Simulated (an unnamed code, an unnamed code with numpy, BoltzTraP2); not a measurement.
## CdS (Hawleyite): Seebeck coefficient, 300 K against p-type doping, fitted and tested on a withheld row

System: CdS (Hawleyite), 1 Cd and 1 S in the cell, space group F-43m. Cell as run: a = 4.125, b = 4.125, c = 4.125 Å, angles 60.0, 60.0, 60.0°, 2 atoms. From the study “Carriers in CdS (Hawleyite)”.

Method: DFT PBEsol, scalar-relativistic, plane waves, PAW (unnamed code). Settings shared by all rows: cutoff 420 eV, Gaussian occupations. The valence top is 3-fold degenerate, so holes have several branches whose masses depend on direction. Spin–orbit coupling, left out here, would split a branch off, which lowers the hole density of states and the p-type Seebeck coefficient. Semilocal functionals usually give gaps that are too small, and light masses that are too light along with them. Spin–orbit coupling is left out, which can shift and split bands of the heavier elements.

Boltzmann transport in rigid bands with a constant relaxation time, without phonon drag. Mean of the diagonal.

The table, with one value held back:

```
p-type doping (cm⁻³)  Seebeck coefficient, 300 K (μV/K)
            1.000e17                              802.3
            1.000e18                              603.9
            3.000e18                              509.4
            1.000e19                                  ?
            3.000e19                              312.8
            1.000e20                              213.5
            3.000e20                              131.0
            1.000e21                               65.8
```

**Question.** Choose a law, fit it, and give the withheld Seebeck coefficient, 300 K (p-type doping = 1.000e19 cm⁻³).

**Law.** For a non-degenerate semiconductor the Seebeck coefficient moves by (k/e) ln 10 = 198 μV/K for each decade of carriers, a straight line in log10 n. Only rows with |S| over 200 μV/K (a picked bound, near the onset of degeneracy) and past any maximum of |S| are used. In symbols, S = c0 + c1 log10 n, with Seebeck coefficient, 300 K in μV/K.

**Fit.** Least squares on 5 rows: the means are 18.5908 for log10 n and 488.38 for the value; the sums about the means are Sxx = 5.66383 and Sxy = -1112.99. So c1 = Sxy/Sxx = -196.507 and c0 = 488.38 − c1 × 18.5908 = 4141.61.

```csv
p-type doping (cm⁻³),log10 n,computed,fit,computed − fit
1.000e17,17,802.3,800.99,1.31
1.000e18,18,603.9,604.48,-0.58
3.000e18,18.477,509.4,510.75,-1.35
3.000e19,19.477,312.8,314.24,-1.44
1.000e20,20,213.5,211.47,2.03
```

The slope is -197 μV/K a decade, 99 % of the non-degenerate 198.

**Prediction.** At p-type doping = 1.000e19 cm⁻³, log10 n = 19, so the law predicts 407.98 μV/K. The computed value is 406.1 μV/K, 1.88 below the prediction (0.5 % of it). The row lies between fitted rows, so this is an interpolation. The miss is 1.3 times the rms residual of the fit, 1.42.

Measured cost of this study's runs, whether or not they are used above (unnamed code, PBEsol, CdS, 2 atoms, cutoff 420 eV), all on 4 threads of Arm Neoverse V2, shared host:

| run | k-mesh | dense mesh | wall time |
| --- | --- | --- | --- |
| SCF | 6×6×6 | – | 0.49 s |
| SCF | 8×8×8 | – | 0.84 s |
| SCF, dense-mesh levels and bands, from a saved state | 8×8×8 | 20×20×20 | 5.2 s |
| SCF and states at listed k-points, from a saved state | 8×8×8 | – | 2.5 s |

[Launcher and loader lines and one remark on files are left out of these logs.]

[Logs are printed without paths, hosts, clocks, repeated set-up lines and the standing remarks that a program may print on its own settings, such as how far it seeks lower states.]

[Hosts, paths, dates, database ids (printed as entryN), source tags and the programs' standing remarks are cut or masked in the printed files.]
